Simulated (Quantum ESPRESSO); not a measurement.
# KClO3: valence-band photoemission, part 8 of 11

What would valence photoemission of KClO3 look like, and what sets its shape?

Quantum ESPRESSO 7.5; DFT, PBEsol, plane waves, ultrasoft GBRV pseudopotentials, scalar-relativistic (the session's first sound run).

So far. Step 5 (The base run: bands): The path shows a direct gap of 5.14 eV (valence top at T, conduction bottom at T). Step 6 (With LDA: self-consistent run): At this level the gap is 5.07 eV on the k-mesh of the self-consistent run, which can miss the band edges.

## Step 9: With LDA: bands

Level of this step: DFT, LDA, plane waves, ultrasoft GBRV pseudopotentials, scalar-relativistic (Quantum ESPRESSO).

The bands are solved at chosen points on the fixed potential.

Contents of bands.in:

```
&control
  calculation = 'bands'
  prefix = 'pes'
  outdir = './tmp'
  pseudo_dir = './pp'
  verbosity = 'high'
/
&system
  ibrav = 0
  nat = 5
  ntyp = 3
  ecutwfc = 40.0
  ecutrho = 200.0
  occupations = 'smearing'
  nbnd = 31
  smearing = 'fd'
  degauss = 0.00147
/
&electrons
  conv_thr = 3e-08
  mixing_beta = 0.5
  electron_maxstep = 120
  diago_full_acc = .true.
/
ATOMIC_SPECIES
K 39.0983 k_lda_v1.4.uspp.F.UPF
Cl 35.4500 cl_lda_v1.4.uspp.F.UPF
O 15.9990 o_lda_v1.2.uspp.F.UPF
CELL_PARAMETERS angstrom
 2.912008200 1.681248718 3.034903401
 -2.912008200 1.681248718 3.034903401
 0.000000000 -3.362497436 3.034903401
ATOMIC_POSITIONS crystal
K 0.981463000 0.981463000 0.981463000
Cl 0.489136000 0.489136000 0.489136000
O 0.412752000 0.412752000 0.828861000
O 0.412752000 0.828861000 0.412752000
O 0.828861000 0.412752000 0.412752000
K_POINTS crystal
87
 0.00000000 0.00000000 0.00000000 1
 0.04166667 0.04166667 0.04166667 1
 0.08333333 0.08333333 0.08333333 1
 0.12500000 0.12500000 0.12500000 1
 0.16666667 0.16666667 0.16666667 1
 0.20833333 0.20833333 0.20833333 1
 ! [... 79 more points ...]
 0.04166667 0.00000000 0.04166667 1
 0.00000000 0.00000000 0.00000000 1
```

Started as:

```sh
OMP_NUM_THREADS=1 mpirun -n 4 pw.x -nk 4 -in bands.in > bands.out
```

Output:

```text
[banner, memory and clock lines left out]
Program PWSCF v.7.5 starts

          URL

     Atomic positions and unit cell read from directory:
     ./tmp/pes.save/

     Message from routine setup:
     using ibrav=0 with symmetry is DISCOURAGED, use correct ibrav instead

     G-vector sticks info

     bravais-lattice index     =            0
     lattice parameter (alat)  =       8.5597  a.u.
     unit-cell volume          =     601.6131 (a.u.)^3
     number of atoms/cell      =            5
     number of atomic types    =            3
     number of electrons       =        34.00
     number of Kohn-Sham states=           31
     kinetic-energy cutoff     =      40.0000  Ry
     charge density cutoff     =     200.0000  Ry
     Exchange-correlation= SLA  PZ   NOGX NOGC
                           (   1   1   0   0   0   0   0)

     celldm(1)=   8.559652  celldm(2)=   0.000000  celldm(3)=   0.000000
     celldm(4)=   0.000000  celldm(5)=   0.000000  celldm(6)=   0.000000

     crystal axes: (cart. coord. in units of alat)
               a(1) = (   0.642888   0.371172   0.670020 )
               a(2) = (  -0.642888   0.371172   0.670020 )
               a(3) = (   0.000000  -0.742343   0.670020 )

     reciprocal axes: (cart. coord. in units 2 pi/alat)
               b(1) = (  0.777740  0.449029  0.497498 )
               b(2) = ( -0.777740  0.449029  0.497498 )
               b(3) = (  0.000000 -0.898057  0.497498 )

     PseudoPot. # 1 for K  read from file:
     ./pp/k_lda_v1.4.uspp.F.UPF
     Pseudo is Ultrasoft + core correction, Zval =  9.0
     Generated by new atomic code, or converted to UPF format
     Using radial grid of  841 points,  6 beta functions with:
                l(1) =   0
                l(2) =   0
                l(3) =   1
                l(4) =   1
                l(5) =   2
                l(6) =   2
     Q(r) pseudized with  6 coefficients,  rinner =    1.500   1.500   1.500
                                                       1.500   1.500

     PseudoPot. # 2 for Cl read from file:
     ./pp/cl_lda_v1.4.uspp.F.UPF
     Pseudo is Ultrasoft + core correction, Zval =  7.0
     Generated by new atomic code, or converted to UPF format
     Using radial grid of  909 points,  6 beta functions with:
                l(1) =   0
                l(2) =   0
                l(3) =   1
                l(4) =   1
                l(5) =   2
                l(6) =   2
     Q(r) pseudized with  8 coefficients,  rinner =    1.300   1.300   1.300
                                                       1.300   1.300

     PseudoPot. # 3 for O  read from file:
     ./pp/o_lda_v1.2.uspp.F.UPF
     Pseudo is Ultrasoft + core correction, Zval =  6.0
     Generated by new atomic code, or converted to UPF format
     Using radial grid of  737 points,  5 beta functions with:
                l(1) =   0
                l(2) =   0
                l(3) =   1
                l(4) =   1
                l(5) =   2
     Q(r) pseudized with  8 coefficients,  rinner =    0.900   0.900   0.900
                                                       0.900   0.900

     atomic species   valence    mass     pseudopotential
     K                 9.00    39.09830     K ( 1.00)
     Cl                7.00    35.45000     Cl( 1.00)
     O                 6.00    15.99900     O ( 1.00)

      6 Sym. Ops. (no inversion) found

                                    s                        frac. trans.

      isym =  1     identity

 cryst.   s( 1) = (     1          0          0      )
                  (     0          1          0      )
                  (     0          0          1      )

 cart.    s( 1) = (  1.0000000  0.0000000  0.0000000 )
                  (  0.0000000  1.0000000  0.0000000 )
                  (  0.0000000 -0.0000000  1.0000000 )

      isym =  2     120 deg rotation - cryst. axis [0,0,1]

 cryst.   s( 2) = (     0          1          0      )
                  (     0          0          1      )
                  (     1          0          0      )

 cart.    s( 2) = ( -0.5000000 -0.8660254 -0.0000000 )
                  (  0.8660254 -0.5000000 -0.0000000 )
                  (  0.0000000  0.0000000  1.0000000 )

      isym =  3     120 deg rotation - cryst. axis [0,0,-1]

 cryst.   s( 3) = (     0          0          1      )
                  (     1          0          0      )
                  (     0          1          0      )

 cart.    s( 3) = ( -0.5000000  0.8660254  0.0000000 )
                  ( -0.8660254 -0.5000000 -0.0000000 )
                  ( -0.0000000  0.0000000  1.0000000 )

      isym =  4     inv. 180 deg rotation - cart. axis [1,0,0]

 cryst.   s( 4) = (     0          1          0      )
                  (     1          0          0      )
                  (     0          0          1      )

 cart.    s( 4) = ( -1.0000000  0.0000000  0.0000000 )
                  ( -0.0000000  1.0000000  0.0000000 )
                  ( -0.0000000 -0.0000000  1.0000000 )

      isym =  5     inv. 180 deg rotation - cryst. axis [0,1,0]

 cryst.   s( 5) = (     1          0          0      )
                  (     0          0          1      )
                  (     0          1          0      )

 cart.    s( 5) = (  0.5000000  0.8660254  0.0000000 )
                  (  0.8660254 -0.5000000 -0.0000000 )
                  (  0.0000000  0.0000000  1.0000000 )

      isym =  6     inv. 180 deg rotation - cryst. axis [1,1,0]

 cryst.   s( 6) = (     0          0          1      )
                  (     0          1          0      )
                  (     1          0          0      )

 cart.    s( 6) = (  0.5000000 -0.8660254 -0.0000000 )
                  ( -0.8660254 -0.5000000 -0.0000000 )
                  ( -0.0000000  0.0000000  1.0000000 )

   Cartesian axes

     site n.     atom                  positions (alat units)
         1        K      tau(   1) = (   0.0000000  -0.0000000   1.9727990  )
         2        Cl     tau(   2) = (   0.0000000   0.0000000   0.9831924  )
         3        O      tau(   3) = (   0.0000000  -0.3088957   1.1084573  )
         4        O      tau(   4) = (  -0.2675115   0.1544478   1.1084573  )
         5        O      tau(   5) = (   0.2675115   0.1544478   1.1084573  )

   Crystallographic axes

     site n.     atom                  positions (cryst. coord.)
         1        K      tau(   1) = (  0.9814630  0.9814630  0.9814630  )
         2        Cl     tau(   2) = (  0.4891360  0.4891360  0.4891360  )
         3        O      tau(   3) = (  0.4127520  0.4127520  0.8288610  )
         4        O      tau(   4) = (  0.4127520  0.8288610  0.4127520  )
         5        O      tau(   5) = (  0.8288610  0.4127520  0.4127520  )

[...]
k = 0.0000 0.0000 0.0622 (  2564 PWs)   bands (ev):

   -25.4635 -22.0704 -16.8420 -16.8420  -9.1586  -9.1236  -9.1236  -8.5522
    -5.0847  -4.8166  -4.8166  -0.7019  -0.7019   0.3474   0.3474   1.0799
     1.3804   7.2099   8.4545   8.4545   8.6696  10.1103  10.1103  12.1984
    12.1984  12.3088  14.0930  14.1385  14.1385  16.1962  16.4563

          k =-0.0000 0.0000 0.1244 (  2555 PWs)   bands (ev):

   -25.4629 -22.0676 -16.8452 -16.8452  -9.1725  -9.1269  -9.1269  -8.5715
    -5.0628  -4.7945  -4.7945  -0.7199  -0.7199   0.3610   0.3610   1.1038
     1.3880   7.2764   8.3690   8.3690   8.6663  10.1815  10.1815  12.2084
    12.2096  12.2096  13.9632  14.1339  14.1339  16.5584  16.5584

          k = 0.0000 0.0000 0.1866 (  2570 PWs)   bands (ev):

   -25.4619 -22.0632 -16.8504 -16.8504  -9.1968  -9.1322  -9.1322  -8.6008
    -5.0296  -4.7593  -4.7593  -0.7477  -0.7477   0.3828   0.3828   1.1444
     1.4001   7.3793   8.2351   8.2351   8.6649  10.2978  10.2978  12.0533
    12.2188  12.2188  13.8510  14.1365  14.1365  16.6891  16.6891

          k =-0.0000 0.0000 0.2487 (  2567 PWs)   bands (ev):

   -25.4606 -22.0573 -16.8570 -16.8570  -9.2286  -9.1390  -9.1390  -8.6366
    -4.9887  -4.7132  -4.7132  -0.7824  -0.7824   0.4115   0.4115   1.2024
     1.4158   7.5030   8.0638   8.0638   8.6762  10.4561  10.4561  11.8663
    12.2169  12.2169  13.7758  14.1531  14.1531  16.7470  16.7470

          k =-0.0000 0.0000 0.3109 (  2579 PWs)   bands (ev):

   -25.4591 -22.0504 -16.8648 -16.8648  -9.2667  -9.1471  -9.1471  -8.6762
[...]
12.1991  12.1991  13.7188  14.1795  14.1795  16.2804  16.6521

          k = 0.0000 0.0000 0.3731 (  2562 PWs)   bands (ev):

[...]
12.1694  12.1694  13.6520  14.1983  14.1983  15.7029  16.4911

          k =-0.0000-0.0000 0.4353 (  2544 PWs)   bands (ev):

[...]
12.1423  12.1423  13.5543  14.1812  14.1812  15.2122  16.3355

          k = 0.0000-0.0000 0.4975 (  2571 PWs)   bands (ev):

[...]
12.1478  12.1478  13.4253  14.0985  14.0985  14.8125  16.2197

          k =-0.0000 0.0000 0.5597 (  2559 PWs)   bands (ev):

[...]
12.2393  12.2393  13.2897  13.9360  13.9360  14.4893  16.1555

          k = 0.0000-0.0000 0.6219 (  2550 PWs)   bands (ev):

[...]
12.4483  12.4483  13.1783  13.7018  13.7018  14.2334  16.1323

          k =-0.0000-0.0000 0.6841 (  2571 PWs)   bands (ev):

[...]
12.7282  12.7282  13.1096  13.4231  13.4231  14.0586  16.1296

          k = 0.0000 0.0000 0.7462 (  2556 PWs)   bands (ev):

[...]
12.9427  12.9427  13.0875  13.2114  13.2114  13.9949  16.1308

          k = 0.0167 0.0000 0.7462 (  2548 PWs)   bands (ev):

[...]
12.9268  12.9343  13.0973  13.2149  13.2199  14.0016  16.1316

          k = 0.0334 0.0000 0.7462 (  2550 PWs)   bands (ev):

[...]
12.8905  12.9107  13.1139  13.2236  13.2468  14.0211  16.1338

          k = 0.0501 0.0000 0.7462 (  2558 PWs)   bands (ev):

[...]
12.8464  12.8760  13.1253  13.2345  13.2906  14.0523  16.1377

          k = 0.0668 0.0000 0.7462 (  2558 PWs)   bands (ev):

[...]
k = 0.0834 0.0000 0.7462 (  2558 PWs)   bands (ev):

[...]
k = 0.1001 0.0000 0.7462 (  2552 PWs)   bands (ev):

[...]
k = 0.1168 0.0000 0.7462 (  2552 PWs)   bands (ev):

[...]
k = 0.1335 0.0000 0.7462 (  2558 PWs)   bands (ev):

[...]
k = 0.1502 0.0000 0.7462 (  2562 PWs)   bands (ev):

[...]
k = 0.1669 0.0000 0.7462 (  2560 PWs)   bands (ev):

[...]
k = 0.1836 0.0000 0.7462 (  2560 PWs)   bands (ev):

[...]
k = 0.6776-0.2756 0.2487 (  2560 PWs)   bands (ev):

[...]
k = 0.6535-0.2339 0.2487 (  2570 PWs)   bands (ev):

[...]
k = 0.6295-0.1922 0.2487 (  2564 PWs)   bands (ev):

[...]
k = 0.6054-0.1506 0.2487 (  2568 PWs)   bands (ev):

[...]
k = 0.5814-0.1089 0.2487 (  2568 PWs)   bands (ev):

[...]
k = 0.5573-0.0672 0.2487 (  2572 PWs)   bands (ev):

[...]
k = 0.5332-0.0255 0.2487 (  2564 PWs)   bands (ev):

[...]
k = 0.0565 0.0000 0.0000 (  2573 PWs)   bands (ev):

[...]
k = 0.1129 0.0000 0.0000 (  2565 PWs)   bands (ev):

[...]
k = 0.1694 0.0000 0.0000 (  2571 PWs)   bands (ev):

[...]
k = 0.2259 0.0000-0.0000 (  2583 PWs)   bands (ev):

[...]
k = 0.2823 0.0000 0.0000 (  2567 PWs)   bands (ev):

[...]
k = 0.3388 0.0000 0.0000 (  2567 PWs)   bands (ev):

[...]
k = 0.3953 0.0000-0.0000 (  2573 PWs)   bands (ev):

[...]
k = 0.4517-0.0000-0.0000 (  2577 PWs)   bands (ev):

[...]
k = 0.5082-0.0000-0.0000 (  2573 PWs)   bands (ev):

[...]
k = 0.5647-0.0000 0.0000 (  2575 PWs)   bands (ev):

[...]
k = 0.6211 0.0000 0.0000 (  2571 PWs)   bands (ev):

[...]
k = 0.6776 0.0000 0.0000 (  2559 PWs)   bands (ev):

[...]
k = 0.4389-0.1378 0.4975 (  2559 PWs)   bands (ev):

[...]
k = 0.4348-0.1450 0.4975 (  2561 PWs)   bands (ev):

[...]
k = 0.4306-0.1523 0.4975 (  2565 PWs)   bands (ev):

[...]
k = 0.4264-0.1595 0.4975 (  2565 PWs)   bands (ev):

[...]
k = 0.4222-0.1667 0.4975 (  2557 PWs)   bands (ev):

[...]
k = 0.4181-0.1739 0.4975 (  2558 PWs)   bands (ev):

[...]
k = 0.2592-0.1497 0.3317 (  2572 PWs)   bands (ev):

[...]
k = 0.2268-0.1310 0.2902 (  2566 PWs)   bands (ev):

[...]
11.9100  12.2257  13.4880  13.5807  14.5329  16.1095  16.6931

          k = 0.1944-0.1123 0.2487 (  2564 PWs)   bands (ev):

[...]
11.9174  12.2206  13.5809  13.7060  14.5785  16.2428  16.7717

          k = 0.1620-0.0935 0.2073 (  2564 PWs)   bands (ev):

[...]
11.9816  12.2153  13.6706  13.8130  14.5322  16.3902  16.8705

          k = 0.1296-0.0748 0.1658 (  2562 PWs)   bands (ev):

[...]
12.1036  12.2097  13.7707  13.9079  14.4362  16.4397  16.8791

          k = 0.0972-0.0561 0.1244 (  2560 PWs)   bands (ev):

[...]
12.2039  12.2182  13.8866  13.9940  14.3277  16.4059  16.7020

          k = 0.0648-0.0374 0.0829 (  2564 PWs)   bands (ev):

[...]
-5.1033  -4.7928  -4.7839  -0.7157  -0.7076   0.3109   0.3567   1.1094
     1.3679   7.2873   8.4033   8.4361   8.6966  10.1223  10.1842  12.1029
    12.1986  12.2958  14.0102  14.0687  14.2318  16.2830  16.5042

          k = 0.0324-0.0187 0.0415 (  2570 PWs)   bands (ev):

   -25.4635 -22.0708 -16.8422 -16.8414  -9.1594  -9.1232  -9.1227  -8.5459
    -5.0957  -4.8162  -4.8131  -0.7007  -0.6987   0.3341   0.3463   1.0817
     1.3752   7.2127   8.4633   8.4716   8.6775  10.0952  10.1111  12.1674
    12.1949  12.3337  14.1139  14.1218  14.1665  16.1092  16.4361

          k = 0.0000 0.0000 0.0000 (  2561 PWs)   bands (ev):

   -25.4637 -22.0713 -16.8409 -16.8409  -9.1538  -9.1223  -9.1223  -8.5455
    -5.0923  -4.8241  -4.8241  -0.6957  -0.6957   0.3427   0.3427   1.0720
     1.3779   7.1871   8.4839   8.4839   8.6711  10.0863  10.0863  12.1936
    12.1936  12.3431  14.1415  14.1415  14.1581  16.0350  16.4192

     XML data file, pseudopotentials, collected wavefunctions

                                        0.00s GPU  (    1891 calls)
```

It took 65 s on 4 MPI ranks of Arm Neoverse V1, shared host; 4.4 min of CPU time.

This step gave:

```
gap on the path              : 5.071 eV
least direct gap on the path : 5.071 eV
```

Electronic bands along the path, in eV, zero at the valence-band maximum; v1 is the highest filled band, c1 the lowest empty one:

```csv
point,v4,v3,v2,v1,c1,c2,c3
Γ,-1.47,-1.47,-0.74,-0.43,5.38,6.67,6.67
halfway,-1.33,-1.33,-0.45,-0.36,5.85,5.85,5.89
T,-1.16,-1.16,-0.28,0.00,5.07,5.07,5.75
halfway,-1.20,-1.17,-0.30,-0.01,5.11,5.12,5.86
H2,-1.29,-1.21,-0.37,-0.05,5.21,5.28,6.16
jump to H0,-1.29,-1.21,-0.37,-0.05,5.21,5.28,6.16
halfway,-1.55,-1.41,-0.59,-0.25,5.57,6.09,7.14
L,-1.60,-1.55,-0.63,-0.42,5.67,6.72,7.10
halfway,-1.58,-1.51,-0.57,-0.53,5.87,6.37,6.70
Γ,-1.47,-1.47,-0.74,-0.43,5.38,6.67,6.67
halfway,-1.63,-1.51,-0.60,-0.46,5.97,6.51,6.69
S0,-1.58,-1.29,-0.52,-0.18,5.47,5.67,7.03
jump to S2,-1.58,-1.29,-0.52,-0.18,5.47,5.67,7.03
halfway,-1.58,-1.27,-0.50,-0.17,5.46,5.57,7.01
F,-1.59,-1.26,-0.49,-0.17,5.47,5.52,7.00
halfway,-1.61,-1.36,-0.49,-0.47,5.90,6.08,6.53
Γ,-1.47,-1.47,-0.74,-0.43,5.38,6.67,6.67
```

Side by side:

```csv
quantity,this run,base run,difference
gap on the path (eV),5.0706,5.1409,-0.0703
least direct gap on the path (eV),5.0706,5.1409,-0.0703
```

The two runs differ clearly in the gap on the path: 5.07 eV against 5.14 eV.

At this level the gap is 5.07 eV on the path.

[end of part 8 of 11]

[Logs are printed without paths, hosts, clocks, repeated set-up lines and the standing remarks that a program may print on its own settings, such as how far it seeks lower states.]

[Hosts, paths, dates, database ids (printed as entryN), source tags and the programs' standing remarks are cut or masked in the printed files.]

[Maps of the electrostatic potential energy from the unnamed code leave out the sawtooth potential of an applied field or a dipole correction, so their vacuum need not be flat; work functions include it.]

[Peak lists hold at most the 14 tallest peaks of each spectrum; further lines can be left out.]
